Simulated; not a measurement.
# CaIn (Pm-3m): Grüneisen parameters, part 2 of 2

Wanted: mode Grüneisen parameters of CaIn (Pm-3m).

DFT PBEsol, scalar-relativistic, plane waves, PAW; PAW set soft_1.

So far, highest frequency on the path or at a solved wavevector (cm⁻¹): step 2 (the dispersion) 195; step 4 (volume ratio 0.97) 205.

### 5. Relaxing at another volume, volume ratio 1.03

The volume is scaled by 1.03 and held; symmetry leaves nothing to relax, so this is a single point. The modes can then be followed against volume.

Contents of input.yaml:

```yaml
crystal:
  lattice:
    - [3.8296844522, 0.0, 0.0]
    - [0.0, 3.8296844522, 0.0]
    - [0.0, 0.0, 3.8296844522]
  atoms:
    - { symbol: Ca, position: [0.0, 0.0, 0.0] }
    - { symbol: In, position: [0.5, 0.5, 0.5] }
kpoints:
  mp_grid: { grid: [12, 12, 12] }
hamiltonian:
  xc: pbesol
  pseudopotentials: { kind: paw, paw: { folder: soft_1 }, xc_functional: pbe }
scf:
  occupations: { method: methfessel_paxton, width: 0.2 }
output:
  forces: true
  stress: true
  eigenvalues: true
```

The run is started by

```sh
$ dft run input.yaml --threads 4 --pin off --max-ram 10240MiB --backend cpu --events-out ev --progress --plain --runs-dir out
```

Numbers of over 12 decimals in the logs are rounded to 6 here.

The program printed:

```text
[...]
Crystal: 2 atoms, lattice volume = 56.168 Å³
Basis set: ecut = 420 eV, 1045 PW (Γ), exchange–correlation on 54×54×54 points (8 copies of the dense FFT grid, shifted against one another)
Bands: 16, of which v1, the nominal top of the filled ones, is band 12 counted from 1 (11 counted from 0)
Symmetry: 48 space group operations
[...]
k-points: 84 of 1728
[...]
--- Band table (eV; the first three rows and the last of 84) ---
  k-point 0: bands = [... 8 lower, -5.6015, 1.1474, 9.8032, 9.8032, 11.5953, 11.5953, 11.5953, 12.7875]
  k-point 1: bands = [... 8 lower, -5.6012, 1.2232, 9.4971, 9.8318, 11.4275, 11.4275, 11.5225, 12.7905]
  k-point 2: bands = [... 8 lower, -5.6003, 1.4474, 8.6484, 9.9130, 11.1105, 11.1105, 11.6335, 12.7989]
  k-point 83: bands = [... 8 lower, -5.5107, 6.1309, 7.2265, 7.2265, 7.2265, 12.0895, 12.0895, 12.0895]
[key lines of the parts left out:]
SCF converged after 8 iterations
Free energy (F): -7320.222525 eV
Fermi energy:    8.623997 eV
P = ⅓ Tr σ = -1.0815 GPa (-10.815 kbar)
```

Run time: 1.2 s. Hardware: 4 threads of Arm Neoverse V2, shared host; peak memory 0.36 GiB; 4.1 s of CPU time.

This step gave:

```yaml
pressure: -1.081 GPa
volume_per_atom: 28.08 Å³
```

The run ends at a pressure of -1.08 GPa.

### 6. Phonons at the other volume, volume ratio 1.03

The phonons are repeated at this volume on the same k and q meshes.

Edit input.yaml of step 5 so:

```diff
@@ -16,4 +16,11 @@
 output:
-  forces: true
-  stress: true
   eigenvalues: true
+phonons:
+  method: dfpt
+  qmesh: [4, 4, 4]
+  temperatures: { t_max: 1000, t_step: 50 }
+  qpath:
+    path:
+      - [[0.0, 0.0, 0.0], [0.0, 0.5, 0.0], [0.5, 0.5, 0.0], [0.0, 0.0, 0.0], [0.5, 0.5, 0.5], [0.0, 0.5, 0.0]]
+      - [[0.5, 0.5, 0.5], [0.5, 0.5, 0.0]]
+    npoints: 10
```

The program printed:

```text
[...]
Crystal: 2 atoms, lattice volume = 56.168 Å³
Basis set: ecut = 420 eV, 1045 PW (Γ), exchange–correlation on 54×54×54 points (8 copies of the dense FFT grid, shifted against one another)
Bands: 16, of which v1, the nominal top of the filled ones, is band 12 counted from 1 (11 counted from 0)
Symmetry: 48 space group operations
k-points: 84 of 1728
[...]
k-point 83: bands = [... 8 lower, -5.5107, 6.1309, 7.2265, 7.2265, 7.2265, 12.0895, 12.0895, 12.0895]
[...]
ASR residual: 5.233e-5 → 0.000e0 eV/Å²; symmetrization residual: 9.428e-6 eV/Å²
  ASR residual per site (eV/Å²): 5.23e-5 1.06e-5
  Γ frequencies (cm⁻¹): 0.00 0.00 0.00 151.26 151.26 151.26
--- Phonons (arbitrary-q DFPT): 10 irreducible q on the 4×4×4 mesh ---
[...]
interpolated dispersion: 62 rows × 6 modes
[...]
[key lines of the parts left out:]
SCF converged after 10 iterations
Free energy (F): -7320.222525 eV
Fermi energy:    8.623999 eV
```

Run time: 5 min. Hardware: 4 threads; peak memory 2.2 GiB.

Numbers from this step:

```
sum-rule residual before enforcement                       : 5.23e-5 eV/Å²
highest frequency on the path or at a solved wavevector    : 186.2 cm⁻¹
mean frequency                                             : 110.1 cm⁻¹
Debye temperature (second moment)                          : 226 K
logarithmic mean frequency                                 : 96.1 cm⁻¹
highest optical mode at the zone centre (no LO-TO term)    : 151.3 cm⁻¹
lowest optical zone-centre mode                            : 151.3 cm⁻¹
lowest mode on the q mesh (acoustic modes at Γ apart)      : 24.53 cm⁻¹
zero-point energy per atom                                 : 20.48 meV
heat capacity at 300 K                                     : 24.25 J/(mol atoms K)
vibrational entropy at 300 K                               : 44.60 J/(mol atoms K)
edges of the widest gap between branches, on path and mesh : 89.4, 122.6 cm⁻¹
```

Frequencies (cm⁻¹) solved at each irreducible wavevector; negative means imaginary. Frequencies by wavevector, by row:

```csv
q in reciprocal lattice units,star,mode 1,mode 2,mode 3,mode 4,mode 5,mode 6
0 0 0,1,0,0,0,151.3,151.3,151.3
0 0 0.25,6,56.4,56.4,57.8,145.6,145.6,159.3
0 0 -0.5,3,68.5,81.5,81.5,137.5,137.5,177.9
0 0.25 0.25,12,31.8,70.7,80.2,138.8,153.1,170.4
0 0.25 -0.5,12,40.1,64.2,83.2,129.6,165.7,175.8
0 -0.5 -0.5,3,24.5,24.5,84.8,122.6,186.2,186.2
0.25 0.25 0.25,8,61.9,61.9,75.3,154.1,162.8,162.8
0.25 0.25 -0.5,12,35.6,68.9,83.8,154.9,160.1,175.8
0.25 -0.5 -0.5,6,50.9,50.9,88.3,150.1,176.3,176.3
-0.5 -0.5 -0.5,1,69.7,69.7,69.7,166.5,166.5,166.5
```

The highest optical mode at the zone centre (no LO-TO term) is 151.3 cm⁻¹, -8.0 cm⁻¹ against the base run.

### 7. Grüneisen parameters

The Grüneisen parameter of a mode is minus the logarithmic change of its frequency with volume, −d ln ω / d ln V; weighted by heat capacity it gives the expansion.

This step gave:

```
bulk modulus : 39.3 GPa
```

The phonon branches at the labelled points (cm⁻¹):

```csv
point,branch 1,branch 2,branch 3,branch 4,branch 5,branch 6
Γ,0,0,0,159,159,159
halfway,59,59,61,153,153,168
X,73,86,86,145,145,186
halfway,42,67,87,136,174,184
M,23,23,89,128,195,195
halfway,32,74,84,146,161,179
Γ,0,0,0,159,159,159
halfway,65,65,78,161,171,171
R,74,74,74,175,175,175
halfway,37,72,88,163,168,184
X,73,86,86,145,145,186
jump to R,74,74,74,175,175,175
halfway,53,53,92,157,185,185
M,23,23,89,128,195,195
```

The same for volume x 0.97:

```csv
point,branch 1,branch 2,branch 3,branch 4,branch 5,branch 6
Γ,0,0,0,168,168,168
X,77,90,90,152,152,194
M,20,20,93,134,205,205
Γ,0,0,0,168,168,168
R,79,79,79,184,184,184
X,77,90,90,152,152,194
R,79,79,79,184,184,184
M,20,20,93,134,205,205
```

The same for volume x 1.03:

```csv
point,branch 1,branch 2,branch 3,branch 4,branch 5,branch 6
Γ,0,0,0,151,151,151
X,68,82,82,138,138,178
M,24,24,85,123,186,186
Γ,0,0,0,151,151,151
R,70,70,70,166,166,166
X,68,82,82,138,138,178
R,70,70,70,166,166,166
M,24,24,85,123,186,186
```

The first set of phonon branches as a text plot (rows in cm⁻¹):

```
    200 |
    192 |            *****                                    ***
    183 |      *******   ****                     ********  **
    175 |    **           *  **         ************      **
    166 |   *      *       **  **   **** **        ***     **
    158 |***      *          *******    *            **      *
    149 |   **** *           **     ****              ***
    141 |       ****       **                            *    *
    132 |           *******                                    **
    124 |
    115 |
    107 |
     98 |
     90 |       ***********            *           *******  *****
     81 |      * **        ****      ** *        **   ***  *
     72 |     **** *         * *         *************  ***
     64 |   **            *   *     *   *  **    *         **
     55 |   *     * *                  *          *    *     *
     47 |          * *   *     **    **            *  *
     38 |  *        * *         *                   **        *
     30 | *          *  * *****  * **                          *
     21 |             ****     * *                              *
     13 |*                      *  *
      4 |                        **
         Γ      X      M          Γ            R        X|R     M
```

Mode Grueneisen parameter -dln(w)/dln(V), modes matched by rank; at Γ the acoustic branches take the value of a neighbouring point of the path. The mode Grüneisen parameters at the labelled points ():

```csv
point,branch 1,branch 2,branch 3,branch 4,branch 5,branch 6
Γ,1.54,1.54,1.88,1.71,1.71,1.71
halfway,1.52,1.52,1.75,1.70,1.70,1.68
X,1.95,1.60,1.60,1.66,1.66,1.47
halfway,1.28,1.25,1.58,1.57,1.61,1.49
M,-3.55,-3.55,1.56,1.43,1.58,1.58
halfway,0.31,1.53,1.62,1.64,1.60,1.63
Γ,0.46,1.46,1.72,1.71,1.71,1.71
halfway,1.49,1.49,1.30,1.46,1.64,1.64
R,2.02,2.02,2.02,1.63,1.63,1.63
halfway,1.13,1.23,1.66,1.63,1.54,1.54
X,1.95,1.60,1.60,1.66,1.66,1.47
jump to R,2.02,2.02,2.02,1.63,1.63,1.63
halfway,1.53,1.53,1.50,1.53,1.58,1.58
M,-3.55,-3.55,1.56,1.43,1.58,1.58
```

The mode Grüneisen parameters as a text plot (rows in , shown from -3.3 to 2.0 only):

```
   1.91 |* *  *****                         *******    *****
   1.69 |************* **  **************************************
   1.46 |**************************  ********     ********  *****
   1.24 |                 *        **   ****       ***
   1.02 |           *
   0.79 |                *
   0.57 |           **        *****                           *
   0.35 |                    *
   0.12 |
  -0.10 |                  **
  -0.32 |             *
  -0.55 |            *
  -0.77 |                                                      *
  -0.99 |               * *
  -1.22 |
  -1.44 |
  -1.66 |
  -1.89 |             *
  -2.11 |
  -2.33 |                *                                      *
  -2.56 |
  -2.78 |
  -3.00 |
  -3.23 |               *
         Γ      X      M          Γ            R        X|R     M
```

(dS/dlnV)/C_V. Table of thermodynamic Grueneisen parameter by temperature:

```csv
temperature (K),thermodynamic Grueneisen parameter
50,1.33
100,1.42
150,1.43
200,1.44
250,1.44
300,1.45
350,1.45
400,1.45
450,1.45
500,1.45
550,1.45
600,1.45
650,1.45
700,1.45
750,1.45
800,1.45
850,1.45
900,1.45
950,1.45
1000,1.45
```

Gamma C_V/(B V) at the static volume. Volume expansion against temperature:

```csv
temperature (K),volume expansion (1e-6/K)
50,24.3
100,42.6
150,49.2
200,52
250,53.4
300,54.2
350,54.6
400,55.0
450,55.2
500,55.3
550,55.5
600,55.5
650,55.6
700,55.7
750,55.7
800,55.7
850,55.8
900,55.8
950,55.8
1000,55.8
```

### 8. Results

```
bulk modulus                               : 39.3 GPa
thermodynamic Grüneisen parameter at 300 K : 1.445
volume expansion at 300 K, estimated       : 54.17 × 10⁻⁶ K⁻¹
```

By this estimate the volume grows by 54.2 × 10⁻⁶ per kelvin at 300 K. The highest optical mode at Γ goes from 168 to 151 cm⁻¹ as the cell grows, a Grüneisen parameter of 1.72. Mode parameters on the path run from -3.5 to 2.0, with a median of 1.6. Modes with negative values stiffen as the cell grows and pull against the expansion. Branches are matched by rank, so values near crossings are rough. The expansion is the Grüneisen estimate at the static volume, with the static bulk modulus. With no gap, or one that is small against the smearing, the frequencies hang on the k mesh and the smearing, most of all near Kohn anomalies. The phonon runs are without spin polarisation, although the cell has an odd electron count. The PAW files were made for PBE and serve the other functionals too.

[Logs are printed without paths, hosts, clocks, repeated set-up lines and the standing remarks that a program may print on its own settings, such as how far it seeks lower states.]

[Hosts, paths, dates, database ids (printed as entryN), source tags and the programs' standing remarks are cut or masked in the printed files.]
